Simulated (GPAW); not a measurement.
# Dielectric function and optical constants of Bi

Aim: the dielectric function of Bi, and the optical constants that follow from it. The cell comes from an older database entry, whose edges can differ from later determinations, mostly by under a per cent.

Main program and level: GPAW 26.7.0; DFT, PBE, plane-wave PAW (GPAW data sets), scalar-relativistic, RPA, optical limit.

The database entry behind the starting cell lists a temperature near 78 K, so it need not match the best structure at ambient conditions.

## (1) The structure

The structure is trigonal, space group R-3m (No. 166). The conventional cell has a = 4.535 Å, b = 4.535 Å, c = 11.814 Å, α = 90.00°, β = 90.00°, γ = 120.00°. Nearest to Bi lie 3 Bi at 3.06 Å.

Coordinates:

```
Bi
1.0
     2.26750    1.30914    3.93800
    -2.26750    1.30914    3.93800
     0.00000   -2.61828    3.93800
Bi
2
Direct
  0.76600 0.76600 0.76600
  0.23400 0.23400 0.23400
```

## (2) Bands for the response

The response needs many more empty bands than the density does.

This step: DFT, PBE, plane-wave PAW (GPAW data sets), scalar-relativistic, bands at fixed density (GPAW 26.7.0).

nscf.py reads:

```python
from ase.dft.bandgap import bandgap
from gpaw import GPAW, FermiDirac

calc = GPAW('gs.gpw').fixed_density(kpts={'size': (12, 12, 12), 'gamma': True}, nbands=54, convergence={'bands': 48},
                                    occupations=FermiDirac(0.05), txt='nscf.txt')
print('gap (eV)', bandgap(calc, output=None)[0])
print('direct gap (eV)', bandgap(calc, direct=True, output=None)[0])
print('top band over the Fermi level (eV)', min(calc.get_eigenvalues(kpt=k)[47] for k in range(len(calc.get_ibz_k_points()))) - calc.get_fermi_level())
calc.write('full.gpw', mode='all')
```

Command:

```console
$ OMP_NUM_THREADS=1 python nscf.py
```

Numbers of over 12 decimals in the logs are rounded to 6 here.

The log of the run:

```text
Diagonalizing LCAO Hamiltonian
Converting LCAO to pw mode
convergence criteria:
- Maximum integral of absolute [eigenst]ate change: 4e-08 eV^2 / valence electron
maximum number of iterations: 150

SCF iterations
|iter     |      energy | eigst |  dens |
|iter:   1||             | +3.54 |       |
|iter:   2||             | +2.18 |       |
|iter:   3||             | +1.12 |       |
|iter:   4||             | -0.20 |       |
|iter:   5||             | -1.29 |       |
|iter:   6||             | -2.33 |       |
|iter:   7||             | -3.15 |       |
|iter:   8||             | -4.11 |       |
|iter:   9||             | -4.89 |       |
|iter:  10||             | -5.83 |       |
|iter:  11||             | -6.58 |       |
|iter:  12||             | -7.26 |       |
|iter:  13||             | -7.77c|       |
SCF steps: 13
  __  _  _
 | _ |_)|_||  |
 |__||  | ||/\| - 26.7.0

Versions:
  Python: 3.12.14
  ASE:    3.29.0
  Numpy:  2.5.5
  Scipy:  1.18.1
  Libxc:  7.0.0

Input parameters:
  mode=PW(ecut=500.0),
  convergence={'bands': 48},
  gpts=array([25, 25, 25]),
  kpts=MonkhorstPack(size=(12, 12, 12), gamma=True),
  maxiter=150,
  nbands=54,
  occupations=Occupations(name='fermi-dirac', width=0.05, fixmagmom=False),
  parallel={},
  xc=XC(name='PBE')

--- standard output ---
gap (eV) 0.0
direct gap (eV) 0.0
top band over the Fermi level (eV) 27.897019
```

The job ended after 6.3 min (1 thread of Arm Neoverse V1, shared host; peak memory 0.5 GiB).

## (3) Dielectric function, RPA

Local fields let the induced charge screen the field inside the cell, which as a rule lowers ε, most along directions where the density is uneven.

This step: DFT, PBE, plane-wave PAW (GPAW data sets), scalar-relativistic, RPA, optical limit (GPAW 26.7.0).

df.py reads:

```python
from gpaw.response.df import DielectricFunction

df = DielectricFunction('full.gpw', frequencies={'type': 'nonlinear', 'domega0': 0.03, 'omega2': 8},
                        ecut=50,
                        eta=0.15,
                        nbands=48,
                        rate=0.05,
                        txt='df.txt')
for direction in ['x', 'z']:
    df.get_dielectric_function(xc='RPA', direction=direction, filename=f'df_{direction}.csv')
```

Command:

```console
$ OMP_NUM_THREADS=1 python df.py
```

The log of the run:

```text
Using integrator: PointIntegrator
NonLinearFrequencyDescriptor(from 0.000 to 54.352 eV, 476 points)
Nonperiodic BCs:  [False False False]
Using integrator: PointIntegrator
NonLinearFrequencyDescriptor(from 0.000 to 54.352 eV, 476 points)
Nonperiodic BCs:  [False False False]
Using integrator: PointIntegrator

Calculating chi0 body with:
    Ground state adapter containing:
    Number of spins: 1
    Number of kpoints: 1728
    Number of irreducible kpoints: 189
    Number of completely occupied states: 13
    Number of partially occupied states: 17

    Linear response parametrization:
    q_c: [0.0, 0.0, 0.0]
    Number of frequency points: 476
    Planewave cutoff: 50.0
    Number of bands: 48
    Number of planewaves: 59
    Broadening (eta): 0.15

Integrating chi0 body.

Symmetries of q_c:
    Direct symmetries (Uq -> q): 12
    Indirect symmetries (TUq -> q): 0
In total 12 allowed symmetries.

189 groups of equivalent kpoints. 89.0625% reduction.

Integral kind: spectral function

Calculating chi0 optical extensions with:
    Ground state adapter containing:
    Number of spins: 1
    Number of kpoints: 1728
    Number of irreducible kpoints: 189
    Number of completely occupied states: 13
    Number of partially occupied states: 17

    Linear response parametrization:
    Number of frequency points: 476
    Planewave cutoff: 50.0
    Number of bands: 48
    Number of planewaves: 59
    Broadening (eta): 0.15
Integrating chi0 head and wings.

Symmetries of q_c:
    Direct symmetries (Uq -> q): 12
    Indirect symmetries (TUq -> q): 0
In total 12 allowed symmetries.

189 groups of equivalent kpoints. 89.0625% reduction.

Integral kind: spectral function wings

Calculating drude chi0 with:
    Number of frequency points:476
    Plasma frequency decay rate: 0.05 eV

    Ground state adapter containing:
    Number of spins: 1
    Number of kpoints: 1728
    Number of irreducible kpoints: 189
    Number of completely occupied states: 13
    Number of partially occupied states: 17

Symmetries of q_c:
    Direct symmetries (Uq -> q): 12
    Indirect symmetries (TUq -> q): 0
In total 12 allowed symmetries.

189 groups of equivalent kpoints. 89.0625% reduction.

Integral kind: intraband
Plasma frequency:
[[2.24-0.j 0.  +0.j 0.  -0.j]
 [0.  +0.j 2.24-0.j 0.  -0.j]
 [0.  -0.j 0.  -0.j 1.95+0.j]]
```

Wall time 77 s (1 thread); peak memory 0.3 GiB.

Sum at mesh points, not converged in k. The Im ε by photon energy; read off at these points:

```csv
photon energy (eV),E ∥ x,E ∥ z
0.50,71.5,29.2
1.00,92.0,49.8
1.42,55.3,53.1
1.50,47.0,50.8
2.00,25.4,40.4
2.50,12.7,18.9
3.00,6.04,9.38
3.50,3.93,6.02
4.00,2.96,4.07
4.50,3.01,3.23
5.00,3.88,3.47
5.50,4.03,4.07
6.00,2.71,2.91
6.50,3.30,3.30
7.00,3.25,3.41
7.50,2.31,2.66
8.00,1.92,2.05
8.50,1.27,1.70
9.00,1.11,1.23
9.50,0.998,1.14
10.00,0.820,0.997
10.50,0.740,0.892
11.00,0.623,0.803
11.50,0.540,0.727
12.00,0.555,0.696
12.50,0.410,0.500
13.00,0.516,0.571
13.50,0.357,0.392
```

Values under 1 per cm are given as 1; sum at mesh points, not converged in k. Absorption coefficient against photon energy:

```csv
photon energy (eV),E ∥ x (1/cm),E ∥ z (1/cm)
0.492,1.9e5,1.2e5
1.010,6.7e5,3.8e5
1.486,9.5e5,7.1e5
1.985,1.1e6,1.1e6
2.508,1.1e6,1.2e6
3.018,1.0e6,1.1e6
3.510,9.7e5,1.1e6
3.980,8.9e5,1.0e6
4.516,7.9e5,9.1e5
4.981,8.4e5,8.7e5
5.515,1.1e6,1.1e6
6.021,9.8e5,1.0e6
6.494,1.0e6,9.8e5
6.985,1.2e6,1.2e6
7.496,1.3e6,1.3e6
8.026,1.2e6,1.2e6
8.516,1.1e6,1.2e6
9.023,1.1e6,1.2e6
9.483,1.1e6,1.1e6
10.026,1.0e6,1.1e6
10.519,9.6e5,1.0e6
11.029,9.1e5,1.0e6
11.479,7.9e5,9.4e5
12.023,8.0e5,9.4e5
12.504,6.7e5,8.3e5
13.000,7.1e5,8.2e5
13.512,5.7e5,6.8e5
```

Sum at mesh points, not converged in k. Table of Im ε, E ∥ x by photon energy; read off at these points:

```csv
photon energy (eV),without local fields,with local fields
0.5,75.2,71.5
1.0,99.3,92.0
1.5,49.3,47.0
2.0,25.9,25.4
2.5,12.2,12.7
3.0,5.97,6.04
3.5,4.02,3.93
4.0,3.17,2.96
4.5,3.37,3.01
5.0,4.65,3.88
5.5,4.44,4.03
6.0,3.26,2.71
6.5,4.28,3.30
7.0,3.75,3.25
7.5,2.40,2.31
8.0,2.01,1.92
8.5,1.37,1.27
9.0,1.19,1.11
9.5,1.14,0.998
10.0,0.935,0.820
10.5,0.897,0.740
11.0,0.739,0.623
11.5,0.747,0.540
12.0,0.685,0.555
12.5,0.553,0.410
13.0,0.607,0.516
13.5,0.458,0.357
```

Sum at mesh points, not converged in k. Table of reflectivity at normal incidence by photon energy; read off at these points:

```csv
photon energy (eV),E ∥ x (%),E ∥ z (%)
0.50,69.1,56.9
1.00,73.6,63.4
1.50,75.5,65.7
2.00,75.1,71.7
2.50,76.9,73.5
2.74,78.5,74.4
2.78,78.5,74.5
3.00,76.6,72.6
3.50,72.3,69.4
4.00,63.9,66.8
4.50,46.3,55.7
5.00,37.3,41.8
5.50,47.3,45.6
5.56,47.7,46.3
6.00,44.2,44.2
6.50,36.1,33.9
7.00,41.6,39.2
7.50,49.9,46.1
8.00,48.3,47.8
8.33,53.7,47.5
8.50,50.4,48.1
8.77,48.0,50.1
9.00,49.8,49.5
9.50,45.0,43.8
10.00,45.2,41.7
10.50,41.5,39.1
11.00,40.8,39.7
11.50,33.8,34.4
12.00,31.6,33.5
12.50,29.8,34.5
13.00,22.7,27.3
13.25,25.8,30.7
13.50,23.2,28.2
```

The loss function −Im 1/ε at q → 0 has structure finer than the step of the table below, so its rows give means over 0.5 eV, whole bins alone (the curve runs from 0.305 to 14.0 eV). Peaks (eV: height): E ∥ x 12.67: 2.33, 13.60: 2.85; E ∥ z 13.69: 2.60.

Sum at mesh points, not converged in k. Table of loss function −Im 1/ε at q → 0 by energy loss; means over each step:

```csv
energy loss (eV),E ∥ x,E ∥ z
1.0,0.0114,0.0145
1.5,0.0174,0.0189
2.0,0.0232,0.0219
2.5,0.0282,0.0289
3.0,0.0394,0.0405
3.5,0.0631,0.0591
4.0,0.113,0.0823
4.5,0.210,0.147
5.0,0.224,0.215
5.5,0.184,0.193
6.0,0.245,0.237
6.5,0.267,0.273
7.0,0.236,0.240
7.5,0.233,0.236
8.0,0.271,0.264
8.5,0.327,0.297
9.0,0.397,0.365
9.5,0.506,0.478
10.0,0.609,0.574
10.5,0.771,0.701
11.0,0.960,0.798
11.5,1.36,1.02
12.0,1.49,1.09
12.5,2.10,1.49
13.0,2.05,1.66
13.5,2.67,2.32
```

From ε follow the optical constants at some laser and lamp lines:

```csv
wavelength (nm),n x,k x,R (%) x,1/α x,n z,k z,R (%) z,1/α z
1550,8.01,5.479,71.2,23 nm,6.80,2.814,60.4,44 nm
1064,5.59,6.523,74.0,13 nm,6.17,3.934,63.1,22 nm
633,2.55,5.273,74.8,9.6 nm,3.93,5.477,71.1,9.2 nm
450,1.04,3.886,78.5,9.2 nm,1.53,4.192,74.4,8.5 nm
365,0.74,2.867,73.7,10 nm,1.04,3.152,70.5,9.2 nm
248,1.17,1.659,37.3,12 nm,1.02,1.708,41.8,12 nm
193,1.04,1.512,35.4,10 nm,1.05,1.463,33.8,10 nm
```

A polished face would reflect 74 % of daylight and look light grey (CIE x = 0.310, y = 0.326 under D65).

## (4) Results

At this level (PBE, RPA) Bi is a metal. The mesh is too coarse to trust the carriers' weight, the reflectivity or the colour to better than tens of per cent. A polished face would reflect 74 % of daylight and look light grey (CIE x = 0.310, y = 0.326 under D65). The carriers' damping of 0.05 eV is typed, not computed; it shapes the response at the lowest energies. Spin-orbit coupling is left out although heavy atoms are present. GPAW's carrier term has the form −ωp²/(ω + i·rate)², which damps like twice the rate and fails at low energy, so the curves leave the lowest energies out. The sum runs over mesh points 0.14 Å⁻¹ apart with no interpolation, so peaks are partly noise of the mesh, and the Drude plasma energy, a sum over the Fermi surface, isn't converged.

[Machine, clock and banner lines and Python warnings are left out of the logs.]

[Logs are printed without paths, hosts, clocks, repeated set-up lines and the standing remarks that a program may print on its own settings, such as how far it seeks lower states.]

[Hosts, paths, dates, database ids (printed as entryN), source tags and the programs' standing remarks are cut or masked in the printed files.]
